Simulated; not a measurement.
## The vacancy V_O in Cu2O (Pn-3m) at charge 0

One charge state (0) of a vacancy in Cu2O (Pn-3m), run in a cell of 96 host atoms with 1 O taken out.

Method: plane-wave PAW DFT, PBEsol; relaxation and single points of a defect supercell.

## 1. Set-up

The cell holds 95 atoms: 64 Cu and 31 O. Cell: a = 11.942 Å, b = 11.942 Å, c = 11.942 Å, α = 60.0°, β = 60.0°, γ = 60.0°. It derives from Cu2O (space group Pn-3m). Nearest the centre at fractional (0.500, 0.500, 0.500): Cu44 at 1.83 Å, Cu75 at 1.83 Å, Cu65 at 1.83 Å, Cu85 at 1.83 Å, Cu40 at 3.50 Å, Cu50 at 3.50 Å, Cu26 at 3.50 Å, Cu55 at 3.50 Å.

Screening for the image-charge correction: ε∞ = 9.75, ε0 = 10.68, computed on the host (DFPT, PBEsol).

The cell's shortest repeat is 11.9 Å.

## 2. Relaxing the atoms, PBEsol

Random displacements of about 0.05 Å break the site symmetry at the start, so that the relaxation can reach a distorted minimum if there is one. Forces are taken at one point at (¼, ¼, ¼).

Input file q0.relax/input.yaml:

```yaml
crystal:
  lattice:
    - [0.0, 4.2221223, 4.2221223]
    - [4.2221223, 0.0, 4.2221223]
    - [4.2221223, 4.2221223, 0.0]
  atoms:
    - { symbol: Cu, position: [0.125, 0.125, 0.125] }
    - { symbol: Cu, position: [0.625, 0.625, 0.625] }
    - { symbol: Cu, position: [0.125, 0.125, 0.625] }
    - { symbol: Cu, position: [0.625, 0.625, 0.125] }
    - { symbol: Cu, position: [0.125, 0.625, 0.125] }
    - { symbol: Cu, position: [0.625, 0.125, 0.625] }
    - { symbol: Cu, position: [0.125, 0.625, 0.625] }
    - { symbol: Cu, position: [0.625, 0.125, 0.125] }
    - { symbol: O, position: [0.0, 0.0, 0.0] }
    - { symbol: O, position: [0.5, 0.5, 0.5] }
    - { symbol: O, position: [0.25, 0.25, 0.25] }
    - { symbol: O, position: [0.75, 0.75, 0.75] }
  supercell: [2, 2, 2]
  defects: [{ vacancy: 92 }]
basis:
  ecutwfc: 420
  xc_grid: 2
hamiltonian:
  xc: pbesol
  pseudopotentials: { kind: paw, paw: { folder: soft_1 }, xc_functional: pbe }
kpoints:
  mp_grid: { grid: [1, 1, 1], shift: [0.25, 0.25, 0.25] }
scf:
  occupations: { method: fixed }
  max_iter: 60
output:
  forces: true
  charged_corrections: { epsilon: 9.75, static_epsilon: 10.68 }
relax:
  f_tol: 0.02
  max_steps: 80
  random_displacement: { amplitude: 0.05, seed: 2735 }
checkpoint:
  write: "../q0.relax.run"
  compress: false
  write_wavefunctions: true
  write_every: 100000
```

Run with:

```bash
dft run input.yaml --threads 32 --pin off --max-ram 56524MiB --backend cuda --events-out ev --progress --plain --runs-dir out --max-vram 78GiB
```

Numbers of over 12 decimals in the logs are rounded to 6 here.

Log:

```text
Engine: dft, aarch64-unknown-linux-gnu
[...]
Pseudopotential: Cu, paw, valence charge 19, recommended cutoff 420 eV (normal), soft_1/Cu.paw
Pseudopotential: O, paw, valence charge 6, recommended cutoff 420 eV (normal), soft_1/O.paw
Functional definition: PBEsol
[...]
Crystal: 95 atoms, lattice volume = 1204.238 Å³
Basis set: ecut = 420 eV, 23505 PW (Γ), exchange–correlation on 160×160×160 points (8 copies of the dense FFT grid, shifted against one another)
Bands: 842, of which v1, the nominal top of the filled ones, is band 701 counted from 1 (700 counted from 0)
[...]
k-points: 1
[...]
Functional: x = pbesol(κ = 0.804, μ = 0.123457), c = pbesol(β = 0.046)
[...]
SCF 1 converged in 15 iterations: F = -439019.821409 eV  dr2 = 8.11e-6
[...]
relax step   1: F+E_penalty+E_count = -439019.82140900 eV  Δ(F+E_penalty+E_count) = +0.000e0 eV  max|allowed force component| = 1.755e0 eV/Å  Δτ_max = 0.0000 Å  (15 SCF iters, dr2 threshold 1.00e-5 eV [...]
[...]
SCF iter   9: F=-439021.734426 eV  HF=-439021.734480 eV  |F-HF|=5.42e-5  |Δ(HF+E_count)|=   2.66e-5  Δρ=9.10e-5  dr2=7.15e-5  ethr=5.45e-9  ⟨swp⟩=3.0  Hψ=2238  notcnv=0
SCF 2 converged in 9 iterations: F = -439021.734426 eV  dr2 = 7.15e-5
[...]
SCF iter   1: F=—  HF=-439023.072458 eV  |F-HF|=—  |Δ(HF+E_count)|=         —  Δρ=9.39e-3  dr2=6.84e-1  ethr=3.47e-4  ⟨swp⟩=5.0  Hψ=2527  notcnv=0  defer=138
[...]
SCF 4 converged in 11 iterations: F = -439023.053668 eV  dr2 = 2.50e-6
[...]
SCF 5 converged in 5 iterations: F = -439023.053670 eV  dr2 = 6.86e-8
relax step   5: F+E_penalty+E_count = -439023.05367024 eV  Δ(F+E_penalty+E_count) = -1.979e-6 eV  max|allowed force component| = 1.412e-2 eV/Å  Δτ_max = 0.0000 Å  (5 SCF iters, accepted)
[...]
SCF converged after 5 iterations
[...]
```

Elapsed: 8.4 s, on 1 × NVIDIA GB200 with 32 threads of Arm Neoverse V2, shared host; peak memory 2.3 GiB.

Relaxation path:

| step | energy less that of the first step (eV) | largest force component (eV/Å) |
| --- | --- | --- |
| 1 | 0.0000 | 1.7552 |
| 2 | -1.9130 | 1.2605 |
| 3 | -3.1399 | 0.2316 |
| 4 | -3.2323 | 0.0141 |
| 5 | -3.2323 | 0.0141 |

The atoms that moved most (Å, from the sites as typed, ahead of the random displacement, the mean shift of all atoms taken out):

| atom | dx | dy | dz | length |
| --- | --- | --- | --- | --- |
| Cu44 | -0.203 | 0.197 | 0.191 | 0.341 |
| Cu75 | 0.193 | 0.195 | -0.199 | 0.339 |
| Cu65 | 0.196 | -0.188 | 0.201 | 0.339 |
| Cu85 | -0.194 | -0.200 | -0.189 | 0.336 |
| O47 | -0.134 | 0.140 | 0.140 | 0.239 |
| O83 | 0.138 | 0.139 | -0.134 | 0.238 |
| O71 | 0.141 | -0.128 | 0.139 | 0.236 |
| O94 | -0.132 | -0.135 | -0.133 | 0.231 |

The largest force component ends at 0.0141 eV/Å, within the tolerance of 0.02 eV/Å. The energy fell by 3.23 eV, counted from the randomly displaced start.

Neighbours of the ideal centre at the end:

| atom | distance (Å) |
| --- | --- |
| Cu75 | 1.485 |
| Cu44 | 1.486 |
| Cu85 | 1.493 |
| Cu65 | 1.494 |
| O83 | 3.415 |
| O47 | 3.417 |
| O71 | 3.425 |
| O94 | 3.427 |
| Cu26 | 3.429 |
| Cu78 | 3.430 |
| Cu42 | 3.434 |
| Cu64 | 3.436 |
| Cu40 | 3.436 |
| Cu79 | 3.436 |
| Cu67 | 3.440 |
| Cu50 | 3.441 |

## 3. Single point on the relaxed structure

Defect states can disperse in a cell of this size, so the energy is taken again at a 2×2×2 shifted mesh, on the relaxed structure. This run also reports how far each state near the gap is spread.

The sampling is now a 2×2×2 shifted mesh.

Input file q0.point/input.yaml:

```yaml
crystal:
  checkpoint: "../q0.relax.run"
  host: checkpoint
basis:
  ecutwfc: 420
  xc_grid: 2
hamiltonian:
  xc: pbesol
  pseudopotentials: { kind: paw, paw: { folder: soft_1 }, xc_functional: pbe }
kpoints:
  mp_grid: { grid: [2, 2, 2], shift: [0.5, 0.5, 0.5] }
scf:
  occupations: { method: fermi_dirac, width: 0.01 }
  max_iter: 60
output:
  forces: true
  eigenvalues: true
  charged_corrections:
    epsilon: 9.75
    static_epsilon: 10.68
    defect_position: [0.5, 0.5, 0.5]
  eigenstates: { localisation: true }
  populations: true
  band_densities: [{ bands: [v1, v1] }, { bands: [c1, c1] }]
  write_density: true
  write_potential: true
  volumetric_format: npy
checkpoint:
  read: "../q0.relax.run"
  write: "../q0.point.run"
  compress: false
  write_wavefunctions: false
  write_every: 100000
```

Log:

```text
crystal.checkpoint: the structure is that of <dir>, a `relax` run, at its step 5: its result, under pbesol at a charge of 0 e; 95 atoms read, 0 with a starting moment; crystal.structure_sha256 for thi [...]
[...]
Crystal: 95 atoms, lattice volume = 1204.238 Å³
Basis set: ecut = 420 eV, 23505 PW (Γ), exchange–correlation on 160×160×160 points (8 copies of the dense FFT grid, shifted against one another)
Bands: 842, of which v1, the nominal top of the filled ones, is band 701 counted from 1 (700 counted from 0)
[...]
k-points: 4 of 8 (time reversal used)
[...]
SCF iter   2: F=—  HF=-439023.341425 eV  |F-HF|=—  |Δ(HF+E_count)|=   6.91e-3  Δρ=6.14e-4  dr2=2.21e-3  ethr=4.55e-7  ⟨swp⟩=2.0  Hψ=5982  notcnv=0
[...]
SCF iter  12: F=—  HF=-439023.342081 eV  |F-HF|=—  |Δ(HF+E_count)|=   4.20e-8  Δρ=4.39e-6  dr2=1.62e-7  ethr=7.13e-12  ⟨swp⟩=9.0  Hψ=29152  notcnv=0
SCF iter  13: F=-439023.342080 eV  HF=-439023.342080 eV  |F-HF|=7.33e-9  |Δ(HF+E_count)|=   2.65e-8  Δρ=1.06e-6  dr2=9.91e-9  ethr=7.13e-12  ⟨swp⟩=6.0  Hψ=19132  notcnv=0
SCF 1 converged in 13 iterations: F = -439023.342080 eV  dr2 = 9.91e-9
[...]
SCF converged after 13 iterations
Free energy (F): -439023.342080 eV
[...]
--- Löwdin populations: 95 sites ---
[...]
spilling = 0.004608 (of n_electrons = 1402.000000)
--- Band densities, each state counted as filled ---
[...]
```

Wall time 7.3 s (1 × NVIDIA GB200 with 32 threads); peak memory 3.4 GiB; 80 s of CPU time.

Under PBEsol at a 2×2×2 shifted mesh the largest force component on this structure is 0.03 eV/Å.

From eigenstates.tsv, first k-point; energies on the run's zero. The participation number counts the atoms that a state is spread over, of 95; bands count from 0.

| spin | band | energy (eV) | occupation | participation | largest share on | share |
| --- | --- | --- | --- | --- | --- | --- |
| both | 695 | 10.508 | 2.00 | 49.8 | Cu61 | 0.06 |
| both | 696 | 10.509 | 2.00 | 50.0 | Cu73 | 0.06 |
| both | 697 | 10.595 | 2.00 | 63.4 | Cu86 | 0.04 |
| both | 698 | 10.619 | 2.00 | 72.7 | Cu6 | 0.02 |
| both | 699 | 10.620 | 2.00 | 72.5 | Cu4 | 0.02 |
| both | 700 | 10.843 | 2.00 | 64.3 | Cu2 | 0.04 |
| both | 701 | 11.626 | 0.00 | 83.6 | Cu1 | 0.02 |
| both | 702 | 12.172 | 0.00 | 60.4 | Cu85 | 0.05 |
| both | 703 | 12.196 | 0.00 | 35.9 | Cu65 | 0.08 |
| both | 704 | 12.197 | 0.00 | 35.9 | Cu44 | 0.08 |
| both | 705 | 12.475 | 0.00 | 80.9 | Cu77 | 0.02 |

Under PBEsol at the first k-point of a 2×2×2 shifted mesh, the highest filled state is spread over 64 of 95 atoms, and the lowest empty one, 0.78 eV above it, is spread over 84 of 95 atoms.

## 4. Summary of results

| Quantity | Value |
| --- | --- |
| charge | 0 |
| total moment | none, the run has no spin polarisation |
| energy gained in the first finished relaxation of this state as set up | 3.23 eV, from the randomly displaced start |
| largest displacement from the ideal sites | 0.34 Å |
| atoms nearest to the centre | Cu 1.49, Cu 1.49, Cu 1.49, Cu 1.49, O 3.41, O 3.42, O 3.43, O 3.43, Cu 3.43, Cu 3.43, Cu 3.43, Cu 3.44, Cu 3.44, Cu 3.44 Å |
| highest filled state at the first k-point | spread over 64 of 95 atoms |
| lowest empty state at the first k-point | 0.78 eV above it, spread over 84 of 95 atoms |

At charge 0 the cell relaxes by 3.23 eV from its start (a figure that depends in part on that start) in its first finished relaxation; after the last one (PBEsol) atoms stand up to 0.34 Å from the ideal sites; at the first k-point the highest filled state is spread over 64 of 95 atoms and the lowest empty one lies 0.78 eV above it. place-levels (PBEsol) holds charge 0 at 0 μB (lowest) and 2 μB (0.94 eV over the lowest), and puts (+1/0) at 0.00 eV (with band filling) and (0/−1) at 0.56 eV (with band filling) above the valence top, with a gap of 0.56 eV. The energy fell by 3.232 eV from the randomly displaced start; against the sites as typed, Cu44 ends farthest off, by 0.34 Å, once the mean shift is taken out. Keep in mind: PBEsol makes the gap too small and tends to spread out bound carriers.

[Logs are printed without paths, hosts, clocks, repeated set-up lines and the standing remarks that a program may print on its own settings, such as how far it seeks lower states.]

[Hosts, paths, dates, database ids (printed as entryN), source tags and the programs' standing remarks are cut or masked in the printed files.]

[A defect's name tells the site on which it was built; relaxed atoms can leave that site.]

[For some hosts the program warned that the k-mesh of the response run may be too coarse for force constants and the static dielectric constant; such warnings are not shown here.]
